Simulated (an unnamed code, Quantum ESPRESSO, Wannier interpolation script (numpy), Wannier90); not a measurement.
# Tl: spin Hall conductivity from Wannier functions, part 2 of 2

Wanted: a Wannier model of Tl with spin–orbit coupling and its spin Hall conductivity.

unnamed code; PBEsol, plane waves, spinors with spin–orbit coupling; Wannier interpolation.

So far. Step 3 (Wannier functions): The run wrote the overlaps, projections and energies for the next step. Step 5 (A variant): Without p functions the model has too few functions for the states around the Fermi energy. The p orbitals have to be projected too.

## 6. A changed input

Level of this step: PBEsol plane-wave DFT on spinors with spin-orbit coupling, PAW potentials; Wannier functions (unnamed code).

This run tests a mistake that is easy to make.

Input file input.yaml:

```yaml
crystal:
  lattice:
    - [-1.9559951735, 1.9559951735, 1.9559951735]
    - [1.9559951735, -1.9559951735, 1.9559951735]
    - [1.9559951735, 1.9559951735, -1.9559951735]
  atoms:
    - { symbol: Tl, position: [0.0, 0.0, 0.0] }
kpoints:
  mp_grid: { grid: [8, 8, 8] }
scf:
  occupations: { method: fermi_dirac, width: 0.05 }
  n_extra_bands: 7
  max_iter: 120
hamiltonian:
  xc: pbesol
magnetization:
  noncollinear: true
  spin_orbit: true
checkpoint:
  read: ck
output:
  wannier:
    kmesh: [5, 5, 5]
    projections:
      - { species: Tl, l: s, shell: 6 }
      - { species: Tl, l: p, shell: 6 }
      - { species: Tl, l: d, shell: 5 }
    seedname: w
    disentanglement:
      window: [-4.09, 25.9]
      frozen_window: [-4.09, 24.9]
      conv_tol: 1.0e-07
      mix: 1.0
    minimise: true
    conv_tol: 1.0e-05
    max_iter: 1500
    write_tb: true
```

Command:

```
dft run input.yaml --threads 2 --pin off --max-ram 6144MiB --backend cpu --events-out ev --progress --plain --runs-dir out
```

Numbers of over 12 decimals in the logs are rounded to 6 here.

Output:

```text
scf.n_extra_bands = 7 over 13 filled bands (N_el = 13.0): the run solves 20 bands
Engine: dft, aarch64-unknown-linux-gnu
Pseudopotentials: kind: paw_fr
Pseudopotential: Tl, paw_fr, valence charge 13, recommended cutoff 420 eV (normal), Tl.paw#standard-fr
Functional definition: PBEsol
  exchange = pbesol_x
  correlation = pbesol_c
non-collinear run that drives no moment, with spin-orbit: no starting moment large enough to seed its density (crystal.atoms[].spin), no starting occupations that ask for one, no magnetisation constraint and no magnetic field, so the semilocal B_xc is pinned to zero
Crystal: 1 atoms, lattice volume = 29.934 Å³
Basis set: ecut = 420 eV, 603 PW (Γ)
Bands: 20, of which v1, the nominal top of the filled ones, is band 13 counted from 1 (12 counted from 0)
Symmetry: 48 space group operations + 48 with time reversal
Magnetic group: BNS 229.141 (UNI 1643), of the structure as read, at distance tolerance 3.1e-5 Å
k-points: 29 of 512
Projection manifold: j_resolved (fully-relativistic pseudo-atomic orbitals)
Non-local potential: Tl, projectors of the file, l = 0: 2, l = 1: 4, l = 2: 4, l = 3: 2
PAW form: soft (Blöchl's): semilocal exchange-correlation on the pseudo side does not see the compensation charge
PAW frozen core: Tl, regenerated for the run's functional, and the local potential with it (the file was generated under x = pbe(κ = 0.804, μ = 0.219515), c = pbe(β = 0.066725))
PAW one-centre angular grid: Tl, 590 points (default); XC on 64 Gauss nodes
Initial density: read from a saved state, or passed on in memory by an earlier SCF of this step, an earlier step, the calling program or the single point that the run made first
Stability of the state it starts from, as read at its close in the noncollinear treatment: not read negative (Ritz values of 1 − χ₀K, real part plus size of imaginary part, from 0.96 to 1.8, by its mixing steps under the symmetry group of the SCF that read it)
Initial wavefunctions: pseudopotential atomic-orbital guess
Functional: x = pbesol(κ = 0.804, μ = 0.123457), c = pbesol(β = 0.046)
iter 1 solved again at ethr=1.06e-6 eV; its pass at ethr=3.10e-3 eV (dr2=1.38e-4 eV) is discarded
SCF iter   1: F=—  HF=-11330.636477 eV  |F-HF|=—  |Δ(HF+E_count)|=         —  Δρ=1.44e-5  dr2=5.47e-8  dr2_m=0.00e0 (ungated)  ethr=1.06e-6  |M|=0.00e0 ∫|m|=0.00e0 μB  |m|>n=0.0e0 m-floor=0.0e0 τ_xc=0.0e0  β_m=0.30  ⟨swp⟩=2.1  Hψ=2493  notcnv=0
eigensolver tolerance schedule: the retry pair's looser diagonalisation over-reported the residual by 2519.08 of it (diagonalisation noise at 6.22 of the residual, at the tolerance the schedule requests for it); recorded, not acted on — ethr = c·dr2/N_el stays at c = 1.0e-1
preconditioner: auto → Kerker (q_TF=auto, 2.374 Å⁻¹)  [metal: Δε(μ)=0.109 eV  Ē_g=15.884 eV  σ=0.050 eV  W_gap=0.44  n_scr=12 (ndim 8)  ℏωp=24.5 eV  f_vac=0.000  D(μ)=1.58/eV (n_scr^D=12)]
spin=Noncollinear: Kerker preconditioning applied to the charge; magnetization (m_x, m_y, m_z) channels mix plain (no charge-response kernel on spin).
SCF iter   2: F=—  HF=-11330.636475 eV  |F-HF|=—  |Δ(HF+E_count)|=   2.09e-6  Δρ=1.19e-5  dr2=3.76e-8  dr2_m=0.00e0 (ungated)  ethr=4.21e-10  |M|=0.00e0 ∫|m|=0.00e0 μB  |m|>n=0.0e0 m-floor=0.0e0 τ_xc=0.0e0  β_m=0.65  ⟨swp⟩=5.0  Hψ=1024  notcnv=0
SCF iter   3: F=-11330.636475 eV  HF=-11330.636475 eV  |F-HF|=4.37e-10  |Δ(HF+E_count)|=   3.24e-8  Δρ=1.55e-6  dr2=6.96e-10  dr2_m=0.00e0 (ungated)  ethr=2.89e-10  |M|=0.00e0 ∫|m|=0.00e0 μB  |m|>n=0.0e0 m-floor=0.0e0 τ_xc=0.0e0  ⟨swp⟩=1.0  Hψ=746  notcnv=0
SCF 1 converged in 3 iterations: F = -11330.636475 eV  dr2 = 6.96e-10
[...]
NSCF: frozen V_eff on 12 k-points
the Wannier pass solved 12 of the 125 points of its mesh, and has the states at the others by symmetry: states obtained by the crystal's operations at points that were solved too leave a residual of 1.16e-13 eV (read by the count's bands and the next), within 5.56e-6 eV
NSCF: frozen V_eff on 12 k-points
the Wannier pass solved 12 of the 125 points of its mesh, and has the states at the others by symmetry: states obtained by the crystal's operations at points that were solved too leave a residual of 4.66e-13 eV (read by the count's bands and the next), within 5.56e-6 eV
SCF converged after 3 iterations
Magnetization: |M| = 0.0000 μB,  M = (+0.0000, +0.0000, +0.0000) μB
Absolute magnetization: 0.0000 μB (∫|m|)
  site 0: m = (+0.0000, +0.0000, +0.0000) μB, |m| = 0.0000 μB  (R = 1.40 Å)
Free energy (F): -11330.636475 eV
Harris-Foulkes:  -11330.636475 eV  (|F-HF|=4.37e-10)
Internal energy: -11330.624977 eV  (E = F + TS)
E sigma→0 (E₀):  -11330.630726 eV
Entropy (-TS):   -0.011497 eV (-11.497 meV/atom)
Fermi energy:    9.403140 eV
--- Per-component energies (eV) ---
  E_band       = -1.267326
  E_kinetic    = 333.603580
  E_local      = -900.414923  (includes V_loc(G=0)·N_el)
  E_nonlocal   = 318.350486
  E_hartree    = 331.290235
  E_xc         = -228.600597
  E_vxc        = -142.219805  (∫ρ·V_xc dr)
  E_paw        = -10052.971548  (= ΣΔE_a)
  E_vpaw       = -273.167851  (= ΣTr[D̂ρ^β])
  E_aug_tail   = 0.000033  (compensation charges beyond the density's cutoff)
  E_ewald      = -1131.932814
  E_core_change = 0.050569  (= ΣΔE_core)
  E_smearing   = -0.011497  (= −TS)
  E_closure    = 0.000000  (closes the sum)
  Σ components = -11330.636475   (vs F -11330.636475, Δ=0.00e0)
--- Band table (eV; the first three rows and the last of 29) ---
  k-point 0: bands = [... 9 lower, -0.7992, -0.1426, -0.1426, 17.5139, 17.5139, 20.9030, 20.9030, 20.9030, ... 3 higher]
  k-point 1: bands = [... 9 lower, -0.7727, 0.2018, 0.2018, 16.1463, 16.1463, 18.6198, 18.6198, 19.8507, ... 3 higher]
  k-point 2: bands = [... 9 lower, -0.6937, 1.2632, 1.2632, 12.6635, 12.6635, 16.5950, 16.5950, 18.2289, ... 3 higher]
  k-point 28: bands = [... 9 lower, -0.4228, 7.8063, 7.8063, 9.7854, 9.7854, 11.4897, 11.4897, 11.4897, ... 3 higher]
WARN: one of the run's output files is refused, and neither it nor the files that depend on it are written in full: <dir> frozen window holds 30 > num_wann = 18 bands at ik = 0 (ik counts from 0, the k-points of the .win, .mmn and .eig files from 1)
Error: <dir> frozen window holds 30 > num_wann = 18 bands at ik = 0 (ik counts from 0, the k-points of the .win, .mmn and .eig files from 1)
```

It took 5 s on 2 threads of Arm Neoverse V1, shared host; peak memory 0.38 GiB.

The run ended with an error.

The program's message: “Error: <dir> frozen window holds 30 > num_wann = 18 bands at ik = 0 (ik counts from 0, the k-points of the .win, .mmn and .eig files from 1)”

The fault put into the input: frozen window far too high.

Every frozen state needs a function of its own; a window this high holds far more states than there are functions. It has to end a few eV above the Fermi energy.

## 7. Summary of results

```json
{
 "Hall conductivities": "none obtained"
}
```

What this shows: No Hall value is taken from this chain: the model missed its limits, as told above.

[Logs and program files are shortened in this print: banners, set-up blocks, solver, clock and traceback lines can be left out without a mark of their own.]

[Logs are printed without paths, hosts, clocks, repeated set-up lines and the standing remarks that a program may print on its own settings, such as how far it seeks lower states.]

[Hosts, paths, dates, database ids (printed as entryN), source tags and the programs' standing remarks are cut or masked in the printed files.]

[Where a cell is said to come from a database of computed structures, the database is the Materials Project.]

[Lattice constants of own cells that a recipe calls measured were typed without a cited source.]

[This study's Quantum ESPRESSO runs used version 7.5.]
